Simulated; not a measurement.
# TiAl2O5 (Cmcm): the host for defect calculations

Aim: the runs on the perfect crystal TiAl2O5 (Cmcm) that a defect calculation needs first.

Program: an electronic-structure code. Level of theory: plane-wave PAW DFT, PBEsol; single point of the host's primitive cell on a dense mesh, in the first sound run; inputs show where later runs differ. Results are calculated unless marked as measured.

### Step 1. Set-up

It takes space group Cmcm (No. 63, orthorhombic). The conventional cell has a = 3.604 Å, b = 9.360 Å, c = 9.641 Å, α = 90.00°, β = 90.00°, γ = 90.00°. Nearest to Ti lie 6 O at 1.83 to 2.13 Å. Al has 6 O at 1.83 to 2.07 Å nearest. O has 3 Al at 1.86 to 2.00 Å and 1 Ti at 2.13 Å nearest. Nearest to O lie 1 Ti at 1.83 Å and 2 Al at 1.83 to 1.90 Å. Nearest to O lie 2 Ti at 1.95 Å and 2 Al at 2.07 Å. Farther neighbours and most contacts between anions are not listed.

### Step 2. Primitive cell on a dense mesh

A dense mesh gives the host's converged energy, against which the supercell's sampling is tested.

File dense/input.yaml:

```yaml
crystal:
  lattice:
    - [1.8019222107, -4.6802323335, 0.0]
    - [1.8019222107, 4.6802323335, 0.0]
    - [0.0, 0.0, 9.6414942194]
  atoms:
    - { symbol: Ti, position: [0.3151145482, 0.6848854518, 0.25] }
    - { symbol: Ti, position: [0.6848854518, 0.3151145482, 0.75] }
    - { symbol: Al, position: [0.359237497, 0.640762503, 0.9438502109] }
    - { symbol: Al, position: [0.640762503, 0.359237497, 0.0561497891] }
    - { symbol: Al, position: [0.359237497, 0.640762503, 0.5561497891] }
    - { symbol: Al, position: [0.640762503, 0.359237497, 0.4438502109] }
    - { symbol: O, position: [0.1876494134, 0.8123505866, 0.0667433396] }
    - { symbol: O, position: [0.8123505866, 0.1876494134, 0.9332566604] }
    - { symbol: O, position: [0.8123505866, 0.1876494134, 0.5667433396] }
    - { symbol: O, position: [0.1876494134, 0.8123505866, 0.4332566604] }
    - { symbol: O, position: [0.4553213034, 0.5446786966, 0.1176034058] }
    - { symbol: O, position: [0.5446786966, 0.4553213034, 0.8823965942] }
    - { symbol: O, position: [0.7357844029, 0.2642155971, 0.25] }
    - { symbol: O, position: [0.2642155971, 0.7357844029, 0.75] }
    - { symbol: O, position: [0.4553213034, 0.5446786966, 0.3823965942] }
    - { symbol: O, position: [0.5446786966, 0.4553213034, 0.6176034058] }
basis:
  ecutwfc: 420
  xc_grid: 2
hamiltonian:
  xc: pbesol
kpoints:
  mp_grid: { grid: [8, 8, 3] }
scf:
  occupations: { method: fermi_dirac, width: 0.01 }
  max_iter: 80
```

Run with:

```bash
dft run input.yaml --threads 4 --pin off --max-ram 7536MiB --backend cpu --events-out ev --progress --plain --runs-dir out
```

Numbers of over 12 decimals in the logs are rounded to 6 here.

Log:

```text
Engine: dft, x86_64-unknown-linux-gnu
Pseudopotentials: kind: paw
Pseudopotential: Ti, paw, valence charge 12, recommended cutoff 420 eV (normal), Ti.paw
Pseudopotential: Al, paw, valence charge 3, recommended cutoff 420 eV (normal), Al.paw
Pseudopotential: O, paw, valence charge 6, recommended cutoff 420 eV (normal), O.paw
Functional definition: PBEsol
  exchange = pbesol_x
  correlation = pbesol_c
Crystal: 16 atoms, lattice volume = 162.621 Å³
Basis set: ecut = 420 eV, 3145 PW (Γ), exchange–correlation on 72×72×144 points (8 copies of the dense FFT grid, shifted against one another)
Bands: 64, of which v1, the nominal top of the filled ones, is band 48 counted from 1 (47 counted from 0)
Symmetry: 8 space group operations
Space group: Cmcm (ITA 63), of the structure as read, at distance tolerance 5.5e-5 Å
k-points: 42 of 192
Non-local potential: Ti, projectors of the file, l = 0: 3, l = 1: 2, l = 2: 3, l = 3: 1
Non-local potential: Al, projectors of the file, l = 0: 2, l = 1: 2, l = 2: 1
Non-local potential: O, projectors of the file, l = 0: 2, l = 1: 2, l = 2: 1
PAW form: soft (Blöchl's): semilocal exchange-correlation on the pseudo side does not see the compensation charge
PAW frozen core: Ti, regenerated for the run's functional, and the local potential with it (the file was generated under x = pbe(κ = 0.804, μ = 0.219515), c = pbe(β = 0.066725))
PAW frozen core: Al, regenerated for the run's functional, and the local potential with it (the file was generated under x = pbe(κ = 0.804, μ = 0.219515), c = pbe(β = 0.066725))
PAW frozen core: O, regenerated for the run's functional, and the local potential with it (the file was generated under x = pbe(κ = 0.804, μ = 0.219515), c = pbe(β = 0.066725))
PAW one-centre angular grid: Ti, 590 points (default); XC on 64 Gauss nodes
PAW one-centre angular grid: Al, 110 points (default); XC on 64 Gauss nodes
PAW one-centre angular grid: O, 110 points (default); XC on 64 Gauss nodes
Initial density: superposition of atomic densities (neutral atoms: chi_scale 0, normalization atom), corrected by the library's trained network
Initial wavefunctions: pseudopotential atomic-orbital guess
Functional: x = pbesol(κ = 0.804, μ = 0.123457), c = pbesol(β = 0.046)
SCF iter   1: F=—  HF=-12678.297155 eV  |F-HF|=—  |Δ(HF+E_count)|=         —  Δρ=1.62e-2  dr2=3.40e-1  ethr=1.77e-3  ⟨swp⟩=6.5  Hψ=11538  notcnv=0  defer=35
preconditioner: auto → Resta (q_TF=auto, 2.499 Å⁻¹)  ε∞=5.2  [insulator: Δε(μ)=2.845 eV  Ē_g=12.708 eV  σ=0.010 eV  W_gap=1.00  n_scr=40 (ndim 8)  ℏωp=26.0 eV  f_vac=0.053  D(μ)=0.00/eV (n_scr^D=0)  ε∞_Penn≈5.2]
SCF iter   2: F=—  HF=-12678.228262 eV  |F-HF|=—  |Δ(HF+E_count)|=   6.89e-2  Δρ=6.30e-3  dr2=6.97e-2  ethr=3.54e-4  ⟨swp⟩=2.0  Hψ=4522  notcnv=0  defer=452
SCF iter   3: F=—  HF=-12678.216694 eV  |F-HF|=—  |Δ(HF+E_count)|=   1.16e-2  Δρ=2.08e-3  dr2=5.18e-3  ethr=7.26e-5  ⟨swp⟩=2.1  Hψ=3596  notcnv=0  defer=200
automatic band count: iteration 3 solves 58 bands in place of 64: the levels show a gap, and the empty bands left out lie too high to hold charge; the band table lists the bands solved (type scf.n_extra_bands for more)
SCF iter   4: F=—  HF=-12678.216292 eV  |F-HF|=—  |Δ(HF+E_count)|=   4.02e-4  Δρ=7.86e-4  dr2=6.74e-4  ethr=5.40e-6  ⟨swp⟩=2.0  Hψ=3693  notcnv=0  defer=200
SCF iter   5: F=—  HF=-12678.216405 eV  |F-HF|=—  |Δ(HF+E_count)|=   1.13e-4  Δρ=3.12e-4  dr2=1.30e-4  ethr=7.02e-7  ⟨swp⟩=2.0  Hψ=3563  notcnv=0  defer=200
SCF iter   6: F=—  HF=-12678.216620 eV  |F-HF|=—  |Δ(HF+E_count)|=   2.15e-4  Δρ=7.30e-5  dr2=6.79e-6  ethr=1.36e-7  ⟨swp⟩=2.0  Hψ=3791  notcnv=0  defer=200
SCF iter   7: F=—  HF=-12678.216626 eV  |F-HF|=—  |Δ(HF+E_count)|=   6.53e-6  Δρ=3.90e-5  dr2=2.03e-6  ethr=7.07e-9  ⟨swp⟩=2.0  Hψ=3909  notcnv=0  defer=200
SCF iter   8: F=—  HF=-12678.216626 eV  |F-HF|=—  |Δ(HF+E_count)|=   1.13e-7  Δρ=1.12e-5  dr2=1.89e-7  ethr=2.11e-9  ⟨swp⟩=2.0  Hψ=3828  notcnv=0  defer=200
SCF iter   9: F=-12678.216626 eV  HF=-12678.216626 eV  |F-HF|=7.05e-9  |Δ(HF+E_count)|=   6.77e-8  Δρ=3.81e-6  dr2=2.73e-8  ethr=1.69e-10  ⟨swp⟩=2.0  Hψ=4622  notcnv=0
SCF 1 converged in 9 iterations: F = -12678.216626 eV  dr2 = 2.73e-8
  greatest PAW one-centre occupation: 0.999 electrons in one spin orbital (limit 2), on the Ti atom at site 1 (counted from 0), in its partial waves of l = 0
SCF converged after 9 iterations
Free energy (F): -12678.216626 eV
Harris-Foulkes:  -12678.216626 eV  (|F-HF|=7.05e-9)
Internal energy: -12678.216626 eV  (E = F + TS)
E sigma→0 (E₀):  -12678.216626 eV
Fermi energy:    8.332903 eV
--- Per-component energies (eV) ---
  E_band       = -464.543411
  E_kinetic    = 2422.802512
  E_local      = -6150.779386  (includes V_loc(G=0)·N_el)
  E_nonlocal   = 527.475273
  E_hartree    = 2378.087235
  E_xc         = -1091.666885
  E_vxc        = -1310.893808  (∫ρ·V_xc dr)
  E_paw        = -5386.402975  (= ΣΔE_a)
  E_vpaw       = -709.349864  (= ΣTr[D̂ρ^β])
  E_aug_tail   = 0.025069  (compensation charges beyond the density's cutoff)
  E_ewald      = -5378.465672
  E_core_change = 0.708204  (= ΣΔE_core)
  E_smearing   = -0.000000  (= −TS)
  E_closure    = -0.000000  (closes the sum)
  Σ components = -12678.216626   (vs F -12678.216626, Δ=0.00e0)
```

The job ended after 1.6 s (4 threads of AMD EPYC 9R45, shared host; peak memory 0.84 GiB; 6.1 s of CPU time).

### Step 3. Self-consistent run

This step: plane-wave PAW DFT, PBEsol; single point of the defect-free supercell, a test of its k-points.

System of this step: TiAl2O5 (Cmcm). The cell holds 64 atoms: 8 Ti, 16 Al and 40 O. Cell: a = 7.208 Å, b = 9.360 Å, c = 9.641 Å, α = 90.0°, β = 90.0°, γ = 90.0°.

File pristine.sampling/input.yaml:

```yaml
crystal:
  lattice:
    - [7.207688843, 0.0, 0.0]
    - [0.0, 9.3604646669, 0.0]
    - [0.0, 0.0, 9.6414942194]
  atoms:
    - { symbol: Ti, position: [0.0, 0.6848854518, 0.25] }
    - { symbol: Ti, position: [0.25, 0.1848854518, 0.25] }
    - { symbol: Ti, position: [0.0, 0.3151145482, 0.75] }
    - { symbol: Ti, position: [0.25, 0.8151145482, 0.75] }
    - { symbol: Al, position: [0.0, 0.640762503, 0.9438502109] }
    - { symbol: Al, position: [0.25, 0.140762503, 0.9438502109] }
    - { symbol: Al, position: [0.0, 0.359237497, 0.0561497891] }
    - { symbol: Al, position: [0.25, 0.859237497, 0.0561497891] }
    - { symbol: Al, position: [0.0, 0.640762503, 0.5561497891] }
    - { symbol: Al, position: [0.25, 0.140762503, 0.5561497891] }
    - { symbol: Al, position: [0.0, 0.359237497, 0.4438502109] }
    - { symbol: Al, position: [0.25, 0.859237497, 0.4438502109] }
    - { symbol: O, position: [0.0, 0.8123505866, 0.0667433396] }
    - { symbol: O, position: [0.25, 0.3123505866, 0.0667433396] }
    - { symbol: O, position: [0.0, 0.1876494134, 0.9332566604] }
    - { symbol: O, position: [0.25, 0.6876494134, 0.9332566604] }
    - { symbol: O, position: [0.0, 0.1876494134, 0.5667433396] }
    - { symbol: O, position: [0.25, 0.6876494134, 0.5667433396] }
    - { symbol: O, position: [0.0, 0.8123505866, 0.4332566604] }
    - { symbol: O, position: [0.25, 0.3123505866, 0.4332566604] }
    - { symbol: O, position: [0.0, 0.5446786966, 0.1176034058] }
    - { symbol: O, position: [0.25, 0.0446786966, 0.1176034058] }
    - { symbol: O, position: [0.0, 0.4553213034, 0.8823965942] }
    - { symbol: O, position: [0.25, 0.9553213034, 0.8823965942] }
    - { symbol: O, position: [0.0, 0.2642155971, 0.25] }
    - { symbol: O, position: [0.25, 0.7642155971, 0.25] }
    - { symbol: O, position: [0.0, 0.7357844029, 0.75] }
    - { symbol: O, position: [0.25, 0.2357844029, 0.75] }
    - { symbol: O, position: [0.0, 0.5446786966, 0.3823965942] }
    - { symbol: O, position: [0.25, 0.0446786966, 0.3823965942] }
    - { symbol: O, position: [0.0, 0.4553213034, 0.6176034058] }
    - { symbol: O, position: [0.25, 0.9553213034, 0.6176034058] }
    - { symbol: Ti, position: [0.5, 0.6848854518, 0.25] }
    - { symbol: Ti, position: [0.75, 0.1848854518, 0.25] }
    - { symbol: Ti, position: [0.5, 0.3151145482, 0.75] }
    - { symbol: Ti, position: [0.75, 0.8151145482, 0.75] }
    - { symbol: Al, position: [0.5, 0.640762503, 0.9438502109] }
    - { symbol: Al, position: [0.75, 0.140762503, 0.9438502109] }
    - { symbol: Al, position: [0.5, 0.359237497, 0.0561497891] }
    - { symbol: Al, position: [0.75, 0.859237497, 0.0561497891] }
    - { symbol: Al, position: [0.5, 0.640762503, 0.5561497891] }
    - { symbol: Al, position: [0.75, 0.140762503, 0.5561497891] }
    - { symbol: Al, position: [0.5, 0.359237497, 0.4438502109] }
    - { symbol: Al, position: [0.75, 0.859237497, 0.4438502109] }
    - { symbol: O, position: [0.5, 0.8123505866, 0.0667433396] }
    - { symbol: O, position: [0.75, 0.3123505866, 0.0667433396] }
    - { symbol: O, position: [0.5, 0.1876494134, 0.9332566604] }
    - { symbol: O, position: [0.75, 0.6876494134, 0.9332566604] }
    - { symbol: O, position: [0.5, 0.1876494134, 0.5667433396] }
    - { symbol: O, position: [0.75, 0.6876494134, 0.5667433396] }
    - { symbol: O, position: [0.5, 0.8123505866, 0.4332566604] }
    - { symbol: O, position: [0.75, 0.3123505866, 0.4332566604] }
    - { symbol: O, position: [0.5, 0.5446786966, 0.1176034058] }
    - { symbol: O, position: [0.75, 0.0446786966, 0.1176034058] }
    - { symbol: O, position: [0.5, 0.4553213034, 0.8823965942] }
    - { symbol: O, position: [0.75, 0.9553213034, 0.8823965942] }
    - { symbol: O, position: [0.5, 0.2642155971, 0.25] }
    - { symbol: O, position: [0.75, 0.7642155971, 0.25] }
    - { symbol: O, position: [0.5, 0.7357844029, 0.75] }
    - { symbol: O, position: [0.75, 0.2357844029, 0.75] }
    - { symbol: O, position: [0.5, 0.5446786966, 0.3823965942] }
    - { symbol: O, position: [0.75, 0.0446786966, 0.3823965942] }
    - { symbol: O, position: [0.5, 0.4553213034, 0.6176034058] }
    - { symbol: O, position: [0.75, 0.9553213034, 0.6176034058] }
basis:
  ecutwfc: 420
  xc_grid: 2
hamiltonian:
  xc: pbesol
kpoints:
  mp_grid: { grid: [1, 1, 1] }
scf:
  occupations: { method: fermi_dirac, width: 0.01 }
  max_iter: 80
```

Log:

```text
[...]
Crystal: 64 atoms, lattice volume = 650.486 Å³
Basis set: ecut = 420 eV, 12695 PW (Γ), exchange–correlation on 100×128×144 points (8 copies of the dense FFT grid, shifted against one another)
Bands: 256, of which v1, the nominal top of the filled ones, is band 192 counted from 1 (191 counted from 0)
Symmetry: 32 space group operations
[...]
k-points: 1
[...]
SCF iter   1: F=—  HF=-50713.493182 eV  |F-HF|=—  |Δ(HF+E_count)|=         —  Δρ=1.68e-2  dr2=1.49e0  ethr=1.77e-3  ⟨swp⟩=6.0  Hψ=1059  notcnv=0  defer=7
[...]
SCF iter   8: F=-50713.146238 eV  HF=-50713.146238 eV  |F-HF|=6.73e-8  |Δ(HF+E_count)|=   1.20e-6  Δρ=5.63e-6  dr2=2.36e-7  ethr=1.69e-10  ⟨swp⟩=3.0  Hψ=510  notcnv=0
SCF 1 converged in 8 iterations: F = -50713.146238 eV  dr2 = 2.36e-7
[...]
SCF converged after 8 iterations
Free energy (F): -50713.146238 eV
[...]
Internal energy: -50713.146238 eV  (E = F + TS)
E sigma→0 (E₀):  -50713.146238 eV
Fermi energy:    8.348428 eV
[...]
```

Elapsed: 1.1 s, on 4 threads; peak memory 0.89 GiB.

Numbers from this step:

- energy over dense mesh: -0.004371 eV/atom

[end of part 1 of 3]

[Logs are printed without paths, hosts, clocks, repeated set-up lines and the standing remarks that a program may print on its own settings, such as how far it seeks lower states.]

[Hosts, paths, dates, database ids (printed as entryN), source tags and the programs' standing remarks are cut or masked in the printed files.]

[Runs of the host that timed out are not shown.]

[For some hosts the program warned that the k-mesh of the response run may be too coarse for force constants and the static dielectric constant; such warnings are not always shown.]
